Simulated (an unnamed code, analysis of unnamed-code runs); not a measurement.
**Does O_F go to the (100) surface of ZnF2?**

Question: does neutral O_F prefer the (100) surface of ZnF2 or the inside, and by how much? The same defect is put at one site in each of several layers from the top towards the middle of one slab. Model: a cell of 72 host atoms with 1 F taken out and 1 O put in.

Method: plane-wave PAW DFT, PBEsol; a slab with vacuum, neutral defects, in the unnamed code.

### Step 1. The starting structure

The cell holds 72 atoms: 24 Zn, 47 F and 1 O. Cell: a = 9.399 Å, b = 9.406 Å, c = 22.000 Å, α = 90.0°, β = 90.0°, γ = 90.0°. It derives from ZnF2 (space group P4_2/mnm), repeated 3×2×1. Vacuum lies along c. Nearest the centre at fractional (0.499, 0.429, 0.707): O34 at 0.00 Å, Zn40 at 1.94 Å, Zn16 at 1.94 Å, F48 at 2.48 Å, F33 at 3.04 Å, F9 at 3.04 Å, F10 at 3.13 Å, F58 at 3.13 Å.

Coordinates:

```xyz
72
Lattice="0.0000 9.3987 0.0000 -9.4059 0.0000 0.0000 0.0000 0.0000 22.0000" Properties=species:S:1:pos:R:3
Zn   -2.2375    1.5571    7.4410
Zn    0.0715    3.1226    9.8213
Zn   -2.2803    1.5559   12.1820
Zn    0.1138    3.1251   14.5608
F    -3.3426    3.1222    8.2856
F    -3.6700    1.5557   10.7047
F    -1.6791    3.1238    6.4515
F    -0.9200    1.5564    8.9475
F    -3.2709    3.1225   13.0563
F    -4.0329    1.5566   15.5513
F    -1.3179    3.1224   11.2988
F    -0.9919    1.5563   13.7171
Zn   -6.9423    1.5561    7.4409
Zn   -4.6313    3.1222    9.8199
Zn   -6.9825    1.5563   12.1810
Zn   -4.5903    3.1230   14.5613
F    -8.0465    3.1224    8.2861
F    -8.3725    1.5559   10.7044
F    -6.3842    3.1226    6.4511
F    -5.6223    1.5557    8.9454
F    -7.9739    3.1229   13.0549
F    -8.7320    1.5592   15.5494
F    -6.0215    3.1228   11.2963
F    -5.6937    1.5564   13.7149
Zn   -2.2379    4.6899    7.4411
Zn    0.0714    6.2554    9.8210
Zn   -2.2799    4.6888   12.1824
Zn    0.1143    6.2580   14.5613
F    -3.3427    6.2554    8.2855
F    -3.6699    4.6886   10.7048
F    -1.6781    6.2566    6.4523
F    -0.9200    4.6890    8.9472
F    -3.2708    6.2553   13.0565
O    -4.0311    4.6893   15.5507
F    -1.3182    6.2551   11.2985
F    -0.9918    4.6893   13.7179
Zn   -6.9422    4.6891    7.4407
Zn   -4.6311    6.2550    9.8202
Zn   -6.9825    4.6892   12.1815
Zn   -4.5898    6.2559   14.5617
F    -8.0467    6.2554    8.2856
F    -8.3726    4.6891   10.7046
F    -6.3837    6.2556    6.4510
F    -5.6218    4.6889    8.9450
F    -7.9737    6.2560   13.0551
F    -8.7308    4.6919   15.5492
F    -6.0212    6.2553   11.2968
F    -5.6944    4.6892   13.7163
Zn   -2.2375    7.8228    7.4412
Zn    0.0714    9.3883    9.8210
Zn   -2.2799    7.8216   12.1823
Zn    0.1136    9.3909   14.5607
F    -3.3429    9.3882    8.2849
F    -3.6697    7.8216   10.7047
F    -1.6766    9.3896    6.4529
F    -0.9202    7.8219    8.9478
F    -3.2705    9.3881   13.0568
F    -4.0317    7.8224   15.5514
F    -1.3183    9.3881   11.2984
F    -0.9918    7.8219   13.7175
Zn   -6.9420    7.8220    7.4405
Zn   -4.6312    9.3879    9.8197
Zn   -6.9824    7.8220   12.1811
Zn   -4.5902    9.3887   14.5615
F    -8.0471    9.3881    8.2851
F    -8.3727    7.8219   10.7045
F    -6.3833    9.3886    6.4512
F    -5.6222    7.8215    8.9453
F    -7.9735    9.3887   13.0553
F    -8.7317    7.8252   15.5496
F    -6.0213    9.3881   11.2965
F    -5.6939    7.8220   13.7158
```

The cell's shortest repeat is 9.4 Å.

### Step 2. The clean slab

The slab is cut stoichiometric, symmetric and without a dipole, at the in-plane lattice of the database's bulk structure, and all its atoms relax. Miller indices refer to pymatgen's conventional standard cell, whose axes can be ordered otherwise than in the space-group symbol.

Contents of slab/input.yaml:

```yaml
crystal:
  lattice:
    - [0.0, 3.13289, 0.0]
    - [-4.702944, 0.0, 0.0]
    - [0.0, 0.0, 22.0]
  atoms:
    - { symbol: Zn, position: [0.5, 0.5, 0.3396724] }
    - { symbol: Zn, position: [1.0, 0.0, 0.4465575] }
    - { symbol: Zn, position: [0.5, 0.5, 0.5534425] }
    - { symbol: Zn, position: [1.0, 0.0, 0.6603276] }
    - { symbol: F, position: [1.0, 0.6968616, 0.3817555] }
    - { symbol: F, position: [0.5, 0.8031384, 0.4886406] }
    - { symbol: F, position: [1.0, 0.3031384, 0.2975892] }
    - { symbol: F, position: [0.5, 0.1968616, 0.4044743] }
    - { symbol: F, position: [1.0, 0.6968616, 0.5955257] }
    - { symbol: F, position: [0.5, 0.8031384, 0.7024108] }
    - { symbol: F, position: [1.0, 0.3031384, 0.5113594] }
    - { symbol: F, position: [0.5, 0.1968616, 0.6182445] }
basis:
  ecutwfc: 420
  xc_grid: 2
hamiltonian:
  xc: pbesol
  pseudopotentials: { kind: paw, paw: { folder: soft_1 }, xc_functional: pbe }
kpoints:
  mp_grid: { grid: [6, 4, 1] }
scf:
  occupations: { method: fermi_dirac, width: 0.01 }
  max_iter: 80
relax:
  f_tol: 0.01
  max_steps: 100
  random_displacement: { amplitude: 0.03, seed: 1671 }
output:
  forces: true
  eigenvalues: true
```

Command:

```
dft run input.yaml --threads 32 --pin off --max-ram 84787MiB --backend cuda --events-out ev --progress --plain --runs-dir out --max-vram 78GiB
```

Numbers of over 12 decimals in the logs are rounded to 6 here.

What it wrote:

```text
[...]
Engine: dft, aarch64-unknown-linux-gnu
[...]
Pseudopotential: Zn, paw, valence charge 12, recommended cutoff 420 eV (normal), soft_1/Zn.paw
Pseudopotential: F, paw, valence charge 7, recommended cutoff 420 eV (normal), soft_1/F.paw
Functional definition: PBEsol
[...]
Crystal: 12 atoms, lattice volume = 324.144 Å³
Basis set: ecut = 420 eV, 6333 PW (Γ), exchange–correlation on 48×64×300 points (8 copies of the dense FFT grid, shifted against one another)
Bands: 64, of which v1, the nominal top of the filled ones, is band 52 counted from 1 (51 counted from 0)
[...]
k-points: 14 of 24 (time reversal used)
[...]
Functional: x = pbesol(κ = 0.804, μ = 0.123457), c = pbesol(β = 0.046)
SCF iter   1: F=—  HF=-19536.252209 eV  |F-HF|=—  |Δ(HF+E_count)|=         —  Δρ=7.25e-2  dr2=1.66e1  ethr=3.10e-3  ⟨swp⟩=7.5  Hψ=3879  notcnv=0  defer=11
[...]
SCF iter   2: F=—  HF=-19531.262804 eV  |F-HF|=—  |Δ(HF+E_count)|=   2.30e-2  Δρ=3.27e-3  dr2=2.28e-2  ethr=8.45e-5  ⟨swp⟩=2.4  Hψ=1187  notcnv=0  defer=112
[...]
SCF iter   6: F=-19531.256120 eV  HF=-19531.256119 eV  |F-HF|=1.93e-7  |Δ(HF+E_count)|=   2.63e-6  Δρ=2.83e-5  dr2=1.69e-6  ethr=1.96e-8  ⟨swp⟩=14.0  Hψ=4450  notcnv=0
SCF 2 converged in 6 iterations: F = -19531.256120 eV  dr2 = 1.69e-6
[...]
SCF 6 converged in 2 iterations: F = -19531.423790 eV  dr2 = 8.92e-9
relax step   6: F+E_penalty+E_count = -19531.42378995 eV  Δ(F+E_penalty+E_count) = -5.100e-9 eV  max|allowed force component| = 7.652e-3 eV/Å  Δτ_max = 0.0000 Å  (2 SCF iters, accepted)
SCF converged after 2 iterations
[...]
--- Forces (eV/Å), atoms counted from 1 ---
[...]
--- Band table (eV; the first three rows and the last of 14) ---
[...]
--- Relaxed structure (6 steps of the walk, 6 accepted, 0 SCFs on fresh bases) ---
[...]
```

It took 3.8 s on 1 × NVIDIA GB200 with 32 threads of Arm Neoverse V2, shared host; peak memory 1.1 GiB; 22 s of CPU time.

Step by step:

| step | energy less that of the first step (eV) | largest force component (eV/Å) |
| --- | --- | --- |
| 1 | 0.0000 | 1.2083 |
| 2 | -0.2503 | 0.8277 |
| 3 | -0.4084 | 0.2655 |
| 4 | -0.4170 | 0.0453 |
| 5 | -0.4179 | 0.0077 |
| 6 | -0.4179 | 0.0077 |

The atoms that moved most (Å, from the sites as typed, ahead of the random displacement, the mean shift of all atoms taken out):

| atom | dx | dy | dz | length |
| --- | --- | --- | --- | --- |
| F7 | -0.253 | -0.002 | -0.102 | 0.273 |
| F10 | -0.253 | 0.004 | 0.102 | 0.273 |
| F5 | -0.058 | -0.001 | -0.112 | 0.126 |
| F12 | -0.057 | 0.000 | 0.112 | 0.126 |
| Zn4 | 0.118 | 0.003 | 0.037 | 0.124 |
| Zn1 | 0.118 | -0.002 | -0.037 | 0.123 |
| F11 | 0.104 | 0.000 | 0.041 | 0.112 |
| F6 | 0.104 | -0.001 | -0.040 | 0.112 |

With the common shift taken out, atoms move by up to 0.27 Å from the bulk-cut sites, and by up to 0.11 Å along the normal.

On a dense mesh the slab's energy differs by under 1 meV an atom, so the sampling is kept; the layers are compared at one sampling, where most of this error should cancel, which was not tested.

### Step 3. Does the supercell reconstruct?

The clean supercell is relaxed from displaced atoms, since a reconstruction that only the larger cell allows would otherwise be counted to the defect.

Contents of pristine.relax/input.yaml:

```yaml
crystal:
  lattice:
    - [0.0, 9.39867, 0.0]
    - [-9.405888, 0.0, 0.0]
    - [0.0, 0.0, 22.0]
  atoms:
    - { symbol: Zn, position: [0.16538725, 0.23786998, 0.33804572] }
    - { symbol: Zn, position: [0.33219539, -0.00750958, 0.44633695] }
    - { symbol: Zn, position: [0.16558908, 0.24246217, 0.553754] }
    - { symbol: Zn, position: [0.33259519, -0.01216799, 0.66205103] }
[... 62 atom lines left out ...]
    - { symbol: F, position: [0.99869024, 0.67887433, 0.29299492] }
    - { symbol: F, position: [0.83218833, 0.5972464, 0.40630198] }
    - { symbol: F, position: [0.99895483, 0.84719378, 0.59380268] }
    - { symbol: F, position: [0.83266467, 0.92884397, 0.70710029] }
    - { symbol: F, position: [0.9989146, 0.64086298, 0.51325591] }
    - { symbol: F, position: [0.83229228, 0.60489999, 0.62338862] }
basis:
  ecutwfc: 420
  xc_grid: 2
hamiltonian:
  xc: pbesol
  pseudopotentials: { kind: paw, paw: { folder: soft_1 }, xc_functional: pbe }
kpoints:
  mp_grid: { grid: [2, 2, 1] }
scf:
  occupations: { method: fermi_dirac, width: 0.01 }
  max_iter: 80
output:
  forces: true
relax:
  f_tol: 0.015
  max_steps: 80
  random_displacement: { amplitude: 0.05, seed: 1680 }
```

What it wrote:

```text
[...]
Crystal: 72 atoms, lattice volume = 1944.862 Å³
Basis set: ecut = 420 eV, 37993 PW (Γ), exchange–correlation on 128×128×300 points (8 copies of the dense FFT grid, shifted against one another)
Bands: 384, of which v1, the nominal top of the filled ones, is band 312 counted from 1 (311 counted from 0)
[...]
k-points: 4
[...]
relax step   1: F+E_penalty+E_count = -117187.89889565 eV  Δ(F+E_penalty+E_count) = +0.000e0 eV  max|allowed force component| = 9.955e-1 eV/Å  Δτ_max = 0.0000 Å  (10 SCF iters, dr2 threshold 5.63e-6 e [...]
[...]
SCF iter   2: F=—  HF=-117188.270435 eV  |F-HF|=—  |Δ(HF+E_count)|=   2.60e-2  Δρ=1.31e-3  dr2=2.53e-2  ethr=1.59e-5  ⟨swp⟩=2.2  Hψ=2384  notcnv=0  defer=267
[...]
SCF iter   6: F=-117188.263289 eV  HF=-117188.263287 eV  |F-HF|=2.05e-6  |Δ(HF+E_count)|=   1.40e-5  Δρ=1.64e-5  dr2=2.84e-6  ethr=9.93e-9  ⟨swp⟩=4.0  Hψ=5066  notcnv=0
SCF 2 converged in 6 iterations: F = -117188.263289 eV  dr2 = 2.84e-6
[...]
SCF 5 converged in 7 iterations: F = -117188.543407 eV  dr2 = 1.13e-8
[...]
relax step   5: F+E_penalty+E_count = -117188.54340741 eV  Δ(F+E_penalty+E_count) = -1.145e-3 eV  max|allowed force component| = 1.981e-3 eV/Å  Δτ_max = 0.0112 Å  (7 SCF iters, accepted)
SCF converged after 7 iterations
[...]
```

Elapsed: 4.9 s, on 1 × NVIDIA GB200 with 32 threads; peak memory 1.4 GiB.

Atoms end at most 0.01 Å from the small cell's positions, so the small cell's structure is at least a local minimum.

### Step 4. The defect, layer by layer

Each layer's defect is relaxed from random displacements. Layer 1 is shown in full.

Contents of layer1_M1.relax/input.yaml:

```yaml
crystal:
  lattice:
    - [0.0, 9.39867, 0.0]
    - [-9.405888, 0.0, 0.0]
    - [0.0, 0.0, 22.0]
  atoms:
    - { symbol: Zn, position: [0.16567108, 0.23788288, 0.33822877] }
    - { symbol: Zn, position: [0.332243, -0.0075997, 0.44642214] }
    - { symbol: Zn, position: [0.16554327, 0.24243155, 0.55372646] }
    - { symbol: Zn, position: [0.33250308, -0.01209423, 0.66185581] }
    - { symbol: F, position: [0.33220085, 0.3553708, 0.37662012] }
    - { symbol: F, position: [0.16552176, 0.39018355, 0.48657541] }
    - { symbol: F, position: [0.33237012, 0.17851189, 0.29325124] }
    - { symbol: F, position: [0.16559259, 0.09781069, 0.40670305] }
    - { symbol: F, position: [0.33222613, 0.34775358, 0.59346688] }
    - { symbol: F, position: [0.16561898, 0.42876268, 0.70687936] }
    - { symbol: F, position: [0.33221244, 0.14011505, 0.51358039] }
    - { symbol: F, position: [0.16558741, 0.105454, 0.62350669] }
    - { symbol: Zn, position: [0.1655674, 0.73807558, 0.33822105] }
    - { symbol: Zn, position: [0.33219973, 0.49238487, 0.44636098] }
    - { symbol: Zn, position: [0.16558531, 0.74235091, 0.55368124] }
    - { symbol: Zn, position: [0.33228238, 0.48802601, 0.6618795] }
    - { symbol: F, position: [0.33221717, 0.85547578, 0.37664206] }
    - { symbol: F, position: [0.16554031, 0.89013576, 0.48656502] }
    - { symbol: F, position: [0.33224065, 0.67874244, 0.293231] }
    - { symbol: F, position: [0.16552834, 0.59773958, 0.40661088] }
    - { symbol: F, position: [0.33226758, 0.84775407, 0.59340332] }
    - { symbol: F, position: [0.16589961, 0.9283524, 0.7067892] }
    - { symbol: F, position: [0.3322581, 0.64018738, 0.5134698] }
    - { symbol: F, position: [0.16559683, 0.60533648, 0.62340573] }
    - { symbol: Zn, position: [0.49899514, 0.2379294, 0.3382309] }
    - { symbol: Zn, position: [0.6655642, -0.00758784, 0.44640902] }
    - { symbol: Zn, position: [0.49887937, 0.24239254, 0.55374457] }
    - { symbol: Zn, position: [0.66583649, -0.01214996, 0.66187946] }
    - { symbol: F, position: [0.66555697, 0.35538027, 0.37661479] }
    - { symbol: F, position: [0.49885592, 0.3901663, 0.48658376] }
    - { symbol: F, position: [0.66569441, 0.17841337, 0.29328506] }
    - { symbol: F, position: [0.49889948, 0.09780921, 0.40669067] }
    - { symbol: F, position: [0.66555188, 0.34773898, 0.59347753] }
    - { symbol: O, position: [0.49893572, 0.42857461, 0.70685204] }
    - { symbol: F, position: [0.6655259, 0.14014386, 0.51357038] }
    - { symbol: F, position: [0.49893596, 0.10544343, 0.6235413] }
    - { symbol: Zn, position: [0.49891528, 0.7380672, 0.33821501] }
    - { symbol: Zn, position: [0.665525, 0.49235941, 0.44637365] }
    - { symbol: Zn, position: [0.49892219, 0.74235715, 0.55370357] }
    - { symbol: Zn, position: [0.66561943, 0.48797345, 0.66189768] }
    - { symbol: F, position: [0.66555697, 0.85549713, 0.37661786] }
    - { symbol: F, position: [0.4989135, 0.89014683, 0.48657243] }
    - { symbol: F, position: [0.66557829, 0.67869183, 0.29322576] }
    - { symbol: F, position: [0.49888647, 0.59768997, 0.40658911] }
    - { symbol: F, position: [0.66562701, 0.84773526, 0.59341212] }
    - { symbol: F, position: [0.49921226, 0.92822425, 0.70678336] }
    - { symbol: F, position: [0.66555646, 0.64015182, 0.51349141] }
    - { symbol: F, position: [0.49892283, 0.60540998, 0.62346717] }
    - { symbol: Zn, position: [0.83233525, 0.23788489, 0.33823654] }
    - { symbol: Zn, position: [0.99889655, -0.00759119, 0.44640813] }
    - { symbol: Zn, position: [0.83220251, 0.2423941, 0.55373917] }
    - { symbol: Zn, position: [0.99917422, -0.01207593, 0.66184801] }
    - { symbol: F, position: [0.99888137, 0.35540338, 0.37658451] }
    - { symbol: F, position: [0.83220215, 0.39015355, 0.48657684] }
    - { symbol: F, position: [0.99903178, 0.17825246, 0.29331454] }
    - { symbol: F, position: [0.83223268, 0.09783584, 0.40671757] }
    - { symbol: F, position: [0.99887871, 0.34770911, 0.59349278] }
    - { symbol: F, position: [0.83228966, 0.42863761, 0.70688194] }
    - { symbol: F, position: [0.99887552, 0.14015196, 0.51356427] }
    - { symbol: F, position: [0.83223221, 0.10544192, 0.62352355] }
    - { symbol: Zn, position: [0.83224503, 0.73804579, 0.3382047] }
    - { symbol: Zn, position: [0.99885091, 0.49237616, 0.44635157] }
    - { symbol: Zn, position: [0.83224989, 0.74234743, 0.553688] }
    - { symbol: Zn, position: [0.9989359, 0.48801693, 0.66188787] }
    - { symbol: F, position: [0.99887774, 0.8555401, 0.37659744] }
    - { symbol: F, position: [0.83223188, 0.89015269, 0.48656596] }
    - { symbol: F, position: [0.99892494, 0.67864623, 0.29323833] }
    - { symbol: F, position: [0.83219188, 0.59773591, 0.40660542] }
    - { symbol: F, position: [0.99893793, 0.84770987, 0.59342062] }
    - { symbol: F, position: [0.83258868, 0.92831911, 0.70679823] }
    - { symbol: F, position: [0.99887601, 0.64016265, 0.5134766] }
    - { symbol: F, position: [0.83224798, 0.6053526, 0.6234473] }
basis:
  ecutwfc: 420
  xc_grid: 2
hamiltonian:
  xc: pbesol
  pseudopotentials: { kind: paw, paw: { folder: soft_1 }, xc_functional: pbe }
kpoints:
  mp_grid: { grid: [2, 2, 1] }
magnetization:
  spin_polarized: true
  initial_magnetization: 1
  spin_locking: { lock_magnetization: hard }
scf:
  occupations: { method: fermi_dirac, width: 0.01 }
  max_iter: 80
output:
  forces: true
relax:
  f_tol: 0.03
  max_steps: 90
  random_displacement: { amplitude: 0.05, seed: 1672 }
```

What it wrote:

```text
[...]
Crystal: 72 atoms, lattice volume = 1944.862 Å³
Basis set: ecut = 420 eV, 37993 PW (Γ), exchange–correlation on 128×128×300 points (8 copies of the dense FFT grid, shifted against one another)
Bands: 384, of which v1, the nominal top of the filled ones, is band 312 counted from 1 (311 counted from 0)
[...]
k-points: 4
[...]
SCF iter  13: F=-116944.840551 eV  HF=-116944.840553 eV  |F-HF|=1.87e-6  |Δ(HF+E_count)|=   3.97e-6  Δρ=1.40e-5 (↑7.37e-6 ↓1.40e-5)  dr2=3.16e-6  dr2_m=8.07e-7  M=1.000 μB ∫|m|=1.099 μB  ethr=8.34e-10 [...]
SCF 1 converged in 13 iterations: F = -116944.840551 eV  dr2 = 3.16e-6
[...]
relax step   1: F+E_penalty+E_count = -116944.84055124 eV  Δ(F+E_penalty+E_count) = +0.000e0 eV  max|allowed force component| = 1.285e0 eV/Å  Δτ_max = 0.0000 Å  (13 SCF iters, dr2 threshold 2.25e-5 eV [...]
[...]
SCF 2 converged in 8 iterations: F = -116945.271663 eV  dr2 = 1.34e-5
[...]
SCF 9 converged in 8 iterations: F = -116945.631140 eV  dr2 = 4.38e-6
[...]
SCF 10 converged in 10 iterations: F = -116945.649443 eV  dr2 = 7.26e-8
[...]
SCF 11 converged in 8 iterations: F = -116945.646532 eV  dr2 = 1.08e-6
[...]
SCF 13 converged in 10 iterations: F = -116945.653360 eV  dr2 = 7.59e-9
[...]
SCF converged after 10 iterations
[...]
```

Run time: 24 s. Hardware: 1 × NVIDIA GB200 with 32 threads; peak memory 1.6 GiB.

The steps of the relaxation:

| step | energy less that of the first step (eV) | largest force component (eV/Å) |
| --- | --- | --- |
| 1 | 0.0000 | 1.2848 |
| 2 | -0.4311 | 0.8400 |
| 3 | -0.7542 | 0.0564 |
| 4 | -0.7579 | 0.0353 |
| 5 | -0.7604 | 0.0347 |
| 6 | -0.7648 | 0.2893 |
| 7 | -0.7684 | 0.2736 |
| 8 | -0.7933 | 0.3007 |
| 9 | -0.7906 | 0.3291 |
| 10 | -0.8089 | 0.1403 |
| 11 | -0.8060 | 0.2833 |
| 12 | -0.8118 | 0.0400 |
| 13 | -0.8128 | 0.0290 |

Relaxation steps 9, 11 were tried and not accepted.

The atoms that moved most (Å, from the sites as typed, ahead of the random displacement, the mean shift of all atoms taken out):

| atom | dx | dy | dz | length |
| --- | --- | --- | --- | --- |
| O34 | -0.615 | 0.001 | 0.055 | 0.617 |
| F48 | 0.032 | -0.001 | -0.150 | 0.153 |
| F58 | 0.126 | 0.040 | -0.026 | 0.135 |
| F10 | 0.126 | -0.039 | -0.026 | 0.134 |
| Zn40 | 0.017 | 0.038 | 0.052 | 0.066 |
| Zn16 | 0.016 | -0.036 | 0.051 | 0.065 |
| Zn64 | 0.042 | 0.001 | -0.020 | 0.047 |
| F57 | 0.001 | 0.001 | -0.044 | 0.044 |

Neighbours of O34 at the end:

| atom | distance (Å) |
| --- | --- |
| Zn40 | 1.887 |
| Zn16 | 1.887 |
| F48 | 2.278 |
| F10 | 3.258 |
| F58 | 3.259 |
| F33 | 3.278 |
| F9 | 3.279 |
| F72 | 3.778 |
| F24 | 3.780 |

(Continued in part 2 of 2.)

[Logs are printed without paths, hosts, clocks, repeated set-up lines and the standing remarks that a program may print on its own settings, such as how far it seeks lower states.]

[Hosts, paths, dates, database ids (printed as entryN), source tags and the programs' standing remarks are cut or masked in the printed files.]

[Maps of the electrostatic potential energy from the unnamed code leave out the sawtooth potential of an applied field or a dipole correction, so their vacuum need not be flat.]
